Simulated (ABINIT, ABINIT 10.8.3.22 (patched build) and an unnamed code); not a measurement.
## BN (R3m): one GW calculation in two programs

Wanted: a cross-check of GW on BN (R3m) between programs and kinds of potentials.

Calculated with ABINIT 10.8.3.22 (patched build) and the unnamed code; LDA and many-body steps on it, plane waves.

## 1. Starting point

The structure is trigonal, space group R3m (No. 160). Conventional cell: a = 2.502 Å, b = 2.502 Å, c = 10.119 Å, α = 90.00°, β = 90.00°, γ = 120.00°. B has 3 N at 1.44 Å nearest. N has 3 B at 1.44 Å nearest. Farther neighbours and most contacts between anions are not listed.

The cell and positions are those that the Materials Project relaxed with its own functionals (PBE, PBE+U or r2SCAN), kept fixed. This is not the form that BN usually takes at ambient conditions.

## 2. Empty states on the mesh, 6×6×6 mesh, 37 bands

This step: ABINIT 10.8.3.22 (patched build); DFT, LDA, plane waves, norm-conserving pseudopotentials.

The sums over transitions need many empty states on a uniform mesh; this step solves for them.

Contents of run.abi:

```
acell 3*1.0 Angstrom
rprim 
  1.251121783212 0.722335498301 3.372934403305
  -1.251121783212 0.722335498301 3.372934403305
  -0.000000000000 -1.444670996678 3.372934403289
ntypat 2
znucl 5 7
natom 2
typat 1 2
xred 
  0.999671200000 0.999671200000 0.999671200000
  0.332761800000 0.332761800000 0.332761800000
pp_dirpath "pseudos"
pseudos "B.upf, N.upf"
ecut 36
ngkpt 6 6 6
nshiftk 1
shiftk 0 0 0
kptopt 1
chksymbreak 0
iscf -2
irdden 1
istwfk *1
nband 37
nbdbuf 4
tolwfr 1e-09
nstep 60
prtvol 0
indata_prefix "in"
outdata_prefix "out"
tmpdata_prefix "tmp"
```

Run with:

```sh
> abinit run.abi > log
```

Numbers of over 12 decimals in the logs are rounded to 6 here.

The program printed:

```text
.Version 10.8.3.22 of ABINIT. v10.8.2 released Aug 2026.

 Symmetries : space group R3 m (#160); Bravais hR (rhombohedral)
[... echo of the input left out ...]
== DATASET  1 ==================================================================
-   mpi_nproc: 1, omp_nthreads: -1 (-1 if OMP is not activated)

--- !DatasetInfo
iteration_state: {dtset: 1, }
dimensions: {natom: 2, nkpt: 32, mband: 37, nsppol: 1, nspinor: 1, nspden: 1, mpw: 1289, }
cutoff_energies: {ecut:  36.0, pawecutdg:  -1.0, }
[...]
1.55141    1.61221    1.61221    1.64861    1.70875    1.70875    1.86646    1.94488
   1.94488    2.17092    2.18200    2.18200    2.24248    2.32036    2.32036    2.83445
   2.83445    2.91807    3.03925    3.13722    3.25098
 prteigrs : prtvol=0 or 1, do not print more k-points.

== END DATASET(S) ==============================================================
================================================================================

 -outvars: echo values of variables after computation  --------
            nband          37
             nkpt          32
          spgroup         160
 [... the other variables as echoed above ...]

 Calculation completed.
```

Elapsed: 35 s, on 1 MPI rank of Arm Neoverse V1, shared host; peak memory 0.08 GiB.

Numbers from this step:

| Quantity | Value |
| --- | --- |
| gap | 4.132 eV |
| k of the valence top | -0.3333, 0.3333, 0 |
| k of the conduction bottom | 0.5, 0.5, 0 |
| least direct gap | 4.588 eV |
| k points computed | 32 |
| lowest point of the top converged band, above the valence top | 68.0565 eV |

On this mesh the gap is 4.132 eV.

The density comes from a self-consistent run that is not shown.

## 3. Screening, 6×6×6 mesh, 16 bands, screening to 114.3 eV

The RPA dielectric matrix is built and inverted for each q.

This step: RPA screening on LDA, plane waves, norm-conserving pseudopotentials.

run.abi: that of step 2 with these lines changed.

```diff
@@ -20,10 +20,11 @@
 chksymbreak 0
-iscf -2
-irdden 1
 istwfk *1
-nband 37
-nbdbuf 4
-tolwfr 1e-09
-nstep 60
-prtvol 0
+occopt 1
+irdwfk 1
+optdriver 3
+nband 16
+ecuteps 4.2
+inclvkb 2
+awtr 1
+symchi 1
 indata_prefix "in"
```

Run with:

```sh
> abinit run.abi > log
```

The program printed:

```text
.Version 10.8.3.22 of ABINIT. v10.8.2 released Aug 2026.

 Symmetries : space group R3 m (#160); Bravais hR (rhombohedral)
[... echo of the input left out ...]
== DATASET  1 ==================================================================
-   mpi_nproc: 1, omp_nthreads: -1 (-1 if OMP is not activated)

--- !DatasetInfo
iteration_state: {dtset: 1, }
dimensions: {natom: 2, nkpt: 32, mband: 16, nsppol: 1, nspinor: 1, nspden: 1, mpw: 1289, }
cutoff_energies: {ecut:  36.0, pawecutdg:  -1.0, }
electrons: {nelect:   8.00000000E+00, charge:   0.00000000E+00, occopt:   1.00000000E+00, tsmear:   1.00000000E-02, }

 SCREENING: Calculation of the susceptibility and dielectric matrices

 Based on a program developped by R.W. Godby, V. Olevano, G. Onida, and L. Reining.
 Incorporated in ABINIT by V. Olevano, G.-M. Rignanese, and M. Torrent.
.Using double precision arithmetic ; gwpc =  8

[... cell and pseudopotentials left out ...]
--------------------------------------------------------------------------------

 ==== K-mesh for the wavefunctions ====
 Number of points in the irreducible wedge :    32
[... list of points left out ...]
 Together with  6 symmetry operations and time-reversal symmetry
 yields   216 points in the full Brillouin Zone.

 ==== Q-mesh for the screening function ====
 Number of points in the irreducible wedge :    32
[... list of points left out ...]
 Together with  6 symmetry operations and time-reversal symmetry
 yields   216 points in the full Brillouin Zone.

 setmesh: FFT mesh size selected  =    25x   25x   25
          total number of points  =        15625

 vcoul_init : cutoff-mode = AUXILIARY_FUNCTION
 q-points for optical limit:   1
     1)      0.000010    0.000020    0.000030

- screening: taking advantage of time-reversal symmetry
- Maximum band index for partially occupied states nbvw = 4
- Remaining bands to be divided among processors   nbcw = 12
- Number of bands treated by each node ~12

 Number of electrons calculated from density =    8.0000; Expected =    8.0000
 average of density, n =  0.064818
 r_s =    1.5443
 omega_plasma =   24.5586 [eV]

 calculating chi0 at frequencies [eV] :
  1    0.000000E+00    0.000000E+00
  2    0.000000E+00    2.455859E+01

--------------------------------------------------------------------------------
  q-point number  1        q = ( 0.000000, 0.000000, 0.000000) [r.l.u.]
--------------------------------------------------------------------------------
[... chi0 elements left out ...]
 For q-point:  0.000010 0.000020 0.000030
  dielectric constant =   3.8726
  dielectric constant without local fields =   4.2028

  Average fulfillment of the sum rule on Im[epsilon] for q-point    1 :     34.86  [%]
[... wings left out ...]
  q-point number  2        q = ( 0.166667, 0.000000, 0.000000) [r.l.u.]
--------------------------------------------------------------------------------
[... chi0 elements left out ...]
  Average fulfillment of the sum rule on Im[epsilon] for q-point    2 :     73.99  [%]

 [... 30 further q-points ...]
```

Elapsed: 41 s, on 1 MPI rank; peak memory 0.2 GiB.

Numbers from this step:

```yaml
eps_infinity_with_local_fields_on_this_mesh_along_the_program_s_q_direction: 3.873
the_same_without_local_fields: 4.203
plasma_frequency: 24.56 eV
plane_waves_in_the_screening_matrix: 53
```

Local fields lower ε∞ by 8 %.

## 4. ABINIT, norm-conserving, Godby-Needs plasmon pole

The self-energy is evaluated for the states that the input lists, and the levels follow from it, in one-shot runs by the linearised quasiparticle equation.

This step: G0W0 on LDA, plane waves, norm-conserving pseudopotentials.

run.abi: that of step 3 with these lines changed.

```diff
@@ -23,8 +23,19 @@
 irdwfk 1
-optdriver 3
+optdriver 4
 nband 16
+gwcalctyp 0
+ecutsigx 36
+symsigma 1
+nkptgw 3
+kptgw 
+  -0.3333333333 0.3333333333 0.0000000000
+  0.5000000000 0.5000000000 0.0000000000
+  0.0000000000 0.0000000000 0.0000000000
+bdgw 
+  3 6
+  3 6
+  3 7
 ecuteps 4.2
-inclvkb 2
-awtr 1
-symchi 1
+irdscr 1
+ppmodel 1
 indata_prefix "in"
```

Run with:

```sh
> abinit run.abi > log
```

The program printed:

```text
.Version 10.8.3.22 of ABINIT. v10.8.2 released Aug 2026.

 Symmetries : space group R3 m (#160); Bravais hR (rhombohedral)
[... echo of the input left out ...]
== DATASET  1 ==================================================================
-   mpi_nproc: 1, omp_nthreads: -1 (-1 if OMP is not activated)

--- !DatasetInfo
iteration_state: {dtset: 1, }
dimensions: {natom: 2, nkpt: 32, mband: 16, nsppol: 1, nspinor: 1, nspden: 1, mpw: 1289, }
cutoff_energies: {ecut:  36.0, pawecutdg:  -1.0, }
electrons: {nelect:   8.00000000E+00, charge:   0.00000000E+00, occopt:   1.00000000E+00, tsmear:   1.00000000E-02, }

 SIGMA: Calculation of the GW corrections

 Based on a program developped by R.W. Godby, V. Olevano, G. Onida, and L. Reining.
 Incorporated in ABINIT by V. Olevano, G.-M. Rignanese, and M. Torrent.
.Using double precision arithmetic ; gwpc =  8

[... cell and pseudopotentials left out ...]
--------------------------------------------------------------------------------

 ==== K-mesh for the wavefunctions ====
 Number of points in the irreducible wedge :    32
[... list of points left out ...]
 Together with  6 symmetry operations and time-reversal symmetry
 yields   216 points in the full Brillouin Zone.

 ==== Q-mesh for screening function ====
 Number of points in the irreducible wedge :    32
[... list of points left out ...]
 Together with  6 symmetry operations and time-reversal symmetry
 yields   216 points in the full Brillouin Zone.

 vcoul_init : cutoff-mode = AUXILIARY_FUNCTION
 q-points for optical limit:   1
     1)      0.000010    0.000020    0.000030
 setmesh: FFT mesh size selected  =    40x   40x   40
          total number of points  =        64000

 Number of electrons calculated from density =    8.0000; Expected =    8.0000
 average of density, n =  0.064818
 r_s =    1.5443
 omega_plasma =   24.5586 [eV]

 === KS Band Gaps ===
  >>>> For spin  1
   Minimum direct gap =   4.5877 [eV], located at k-point      :  -0.3333  0.3333  0.0000
   Fundamental gap    =   4.1319 [eV], Top of valence bands at :  -0.3333  0.3333  0.0000
                                       Bottom of conduction at :   0.5000  0.5000  0.0000
 SIGMA fundamental parameters:
 PLASMON POLE MODEL  1
 number of plane-waves for SigmaX                 1259
 number of plane-waves for SigmaC and W             53
 number of plane-waves for wavefunctions          1259
 number of bands                                    16
 number of independent spin polarizations            1
 number of spinorial components                      1
 number of k-points in IBZ                          32
 number of q-points in IBZ                          32
 number of symmetry operations                       6
 number of k-points in BZ                          216
 number of q-points in BZ                          216
 number of frequencies for dSigma/dE                 9
 frequency step for dSigma/dE [eV]                0.25
 number of omega for Sigma on real axis              0
 max omega for Sigma on real axis  [eV]           0.00
 zcut for avoiding poles [eV]                     0.10

 EPSILON^-1 parameters (SCR file):
 dimension of the eps^-1 matrix on file             53
 dimension of the eps^-1 matrix used                53
 number of plane-waves for wavefunctions          1259
 number of bands                                    16
 number of q-points in IBZ                          32
 number of frequencies                               2
 number of real frequencies                          1
 number of imag frequencies                          1

 matrix elements of self-energy operator (all in [eV])

 Perturbative Calculation

--- !SelfEnergy_ee
iteration_state: {dtset: 1, }
kpoint     : [  -0.333,    0.333,    0.000, ]
spin       : 1
KS_gap     :    4.588
QP_gap     :    6.328
Delta_QP_KS:    1.740
data: !SigmaeeData |
     Band     E0 <VxcDFT>   SigX SigC(E0)      Z dSigC/dE  Sig(E)    E-E0       E
        3  -4.648 -15.963 -22.788   5.109   0.776  -0.289 -17.294  -1.331  -5.979
        4   2.395 -16.410 -19.886   3.147   0.806  -0.241 -16.675  -0.266   2.129
        5   6.983 -11.164  -5.695  -3.694   0.831  -0.204  -9.689   1.474   8.457
        6  14.468  -9.591  -3.736  -4.024   0.839  -0.192  -8.055   1.536  16.004

--- !SelfEnergy_ee
iteration_state: {dtset: 1, }
kpoint     : [   0.500,    0.500,    0.000, ]
spin       : 1
KS_gap     :    5.326
QP_gap     :    7.204
Delta_QP_KS:    1.878
data: !SigmaeeData |
     Band     E0 <VxcDFT>   SigX SigC(E0)      Z dSigC/dE  Sig(E)    E-E0       E
        3  -1.762 -17.243 -22.808   4.590   0.796  -0.256 -18.019  -0.776  -2.538
        4   1.201 -15.176 -19.036   3.254   0.805  -0.242 -15.664  -0.488   0.713
[...]
--- !SelfEnergy_ee
iteration_state: {dtset: 1, }
kpoint     : [   0.000,    0.000,    0.000, ]
spin       : 1
KS_gap     :    6.183
QP_gap     :    7.653
Delta_QP_KS:    1.470
data: !SigmaeeData |
     Band     E0 <VxcDFT>   SigX SigC(E0)      Z dSigC/dE  Sig(E)    E-E0       E
[...]
5   7.279  -8.999  -4.376  -3.485   0.852  -0.173  -8.029   0.971   8.249
        6  14.067 -14.384  -7.395  -3.878   0.835  -0.198 -11.787   2.597  16.664
        7  14.067 -14.384  -7.395  -3.878   0.835  -0.198 -11.787   2.597  16.664

== END DATASET(S) ==============================================================
================================================================================

 -outvars: echo values of variables after computation  --------
           etotal      0.0000000000E+00
            nband          16
             nkpt          32
          spgroup         160
 [... the other variables as echoed above ...]

 Calculation completed.
```

Run time: 8.5 s. Hardware: 1 MPI rank; peak memory 0.26 GiB.

Numbers from this step:

- G0W0 gap on the points computed: 5.788 eV
- starting gap on the mesh: 4.132 eV
- k of the valence top: -0.3333, 0.3333, 0
- k of the conduction bottom: 0.5, 0.5, 0
- Z at the valence top: 0.806
- Z at the conduction bottom: 0.838
- least direct G0W0 gap on the computed points: 6.328 eV

The gap on the mesh goes from 4.13 eV to 5.79 eV, a correction of +1.66 eV.

## 5. Screening, 6×6×6 mesh, 16 bands, screening to 114.3 eV

This step: RPA screening on LDA, plane waves, norm-conserving pseudopotentials.

run.abi: that of step 4 with these lines changed.

```diff
@@ -23,19 +23,14 @@
 irdwfk 1
-optdriver 4
+optdriver 3
 nband 16
-gwcalctyp 0
-ecutsigx 36
-symsigma 1
-nkptgw 3
-kptgw 
-  -0.3333333333 0.3333333333 0.0000000000
-  0.5000000000 0.5000000000 0.0000000000
-  0.0000000000 0.0000000000 0.0000000000
-bdgw 
-  3 6
-  3 6
-  3 7
 ecuteps 4.2
-irdscr 1
-ppmodel 1
+inclvkb 2
+awtr 1
+symchi 1
+gwcalctyp 2
+nfreqre 16
+freqremax 40 eV
+nfreqim 8
+spmeth 1
+nomegasf 120
 indata_prefix "in"
```

Run with:

```sh
> abinit run.abi > log
```

The program printed:

```text
.Version 10.8.3.22 of ABINIT. v10.8.2 released Aug 2026.

 Symmetries : space group R3 m (#160); Bravais hR (rhombohedral)
[... echo of the input left out ...]
== DATASET  1 ==================================================================
-   mpi_nproc: 1, omp_nthreads: -1 (-1 if OMP is not activated)

--- !DatasetInfo
iteration_state: {dtset: 1, }
dimensions: {natom: 2, nkpt: 32, mband: 16, nsppol: 1, nspinor: 1, nspden: 1, mpw: 1289, }
cutoff_energies: {ecut:  36.0, pawecutdg:  -1.0, }
electrons: {nelect:   8.00000000E+00, charge:   0.00000000E+00, occopt:   1.00000000E+00, tsmear:   1.00000000E-02, }

 SCREENING: Calculation of the susceptibility and dielectric matrices

 Based on a program developped by R.W. Godby, V. Olevano, G. Onida, and L. Reining.
 Incorporated in ABINIT by V. Olevano, G.-M. Rignanese, and M. Torrent.
.Using double precision arithmetic ; gwpc =  8

[... cell and pseudopotentials left out ...]
--------------------------------------------------------------------------------

 ==== K-mesh for the wavefunctions ====
 Number of points in the irreducible wedge :    32
[... list of points left out ...]
 Together with  6 symmetry operations and time-reversal symmetry
 yields   216 points in the full Brillouin Zone.

 ==== Q-mesh for the screening function ====
 Number of points in the irreducible wedge :    32
[... list of points left out ...]
 Together with  6 symmetry operations and time-reversal symmetry
 yields   216 points in the full Brillouin Zone.

 setmesh: FFT mesh size selected  =    25x   25x   25
          total number of points  =        15625

 vcoul_init : cutoff-mode = AUXILIARY_FUNCTION
 q-points for optical limit:   1
     1)      0.000010    0.000020    0.000030

- screening: taking advantage of time-reversal symmetry
- Maximum band index for partially occupied states nbvw = 4
- Remaining bands to be divided among processors   nbcw = 12
- Number of bands treated by each node ~12

 Number of electrons calculated from density =    8.0000; Expected =    8.0000
 average of density, n =  0.064818
 r_s =    1.5443
 omega_plasma =   24.5586 [eV]

 calculating chi0 at frequencies [eV] :
  1    0.000000E+00    0.000000E+00
  2    2.666667E+00    0.000000E+00
  3    5.333333E+00    0.000000E+00
[...]
23    0.000000E+00    6.254646E+01
 24    0.000000E+00    8.806609E+01

--------------------------------------------------------------------------------
  q-point number  1        q = ( 0.000000, 0.000000, 0.000000) [r.l.u.]
--------------------------------------------------------------------------------
[... chi0 elements left out ...]
  [... further frequencies ...]

 No. of calculated frequencies >  15, stop printing
 For q-point:  0.000010 0.000020 0.000030
  dielectric constant =   3.8755
  dielectric constant without local fields =   4.2061

  Average fulfillment of the sum rule on Im[epsilon] for q-point    1 :     34.86  [%]
[... wings left out ...]
  q-point number  2        q = ( 0.166667, 0.000000, 0.000000) [r.l.u.]
--------------------------------------------------------------------------------
[... chi0 elements left out ...]
  [... further frequencies ...]

 No. of calculated frequencies >  15, stop printing
  Average fulfillment of the sum rule on Im[epsilon] for q-point    2 :     73.99  [%]

 [... 30 further q-points ...]
```

Elapsed: 43 s, on 1 MPI rank; peak memory 0.2 GiB.

Numbers from this step:

| Quantity | Value |
| --- | --- |
| ε∞ with local fields, on this mesh, along the program's q direction | 3.876 |
| the same without local fields | 4.206 |
| plasma frequency | 24.56 eV |
| plane waves in the screening matrix | 53 |

[end of part 1 of 2]

[Paths, hosts, dates, memory and timing lines, banners, echoed tables and standing remarks are left out of the program output.]

[Logs are printed without paths, hosts, clocks, repeated set-up lines and the standing remarks that a program may print on its own settings, such as how far it seeks lower states.]

[Runs of the session that timed out or met a known fault of the program may be left out.]

[Hosts, paths, dates, database ids (printed as entryN), source tags and the programs' standing remarks are cut or masked in the printed files.]

[G0W0 gaps are taken among the corrected bands and points alone; a level outside them can change the order at an edge.]

[Where the unnamed code stands beside ABINIT at settings called matched, ABINIT's density can come from a denser mesh and the files from another edition; pairs whose starting gaps differed by over 0.03 eV were left out, so agreement reads better than it is.]
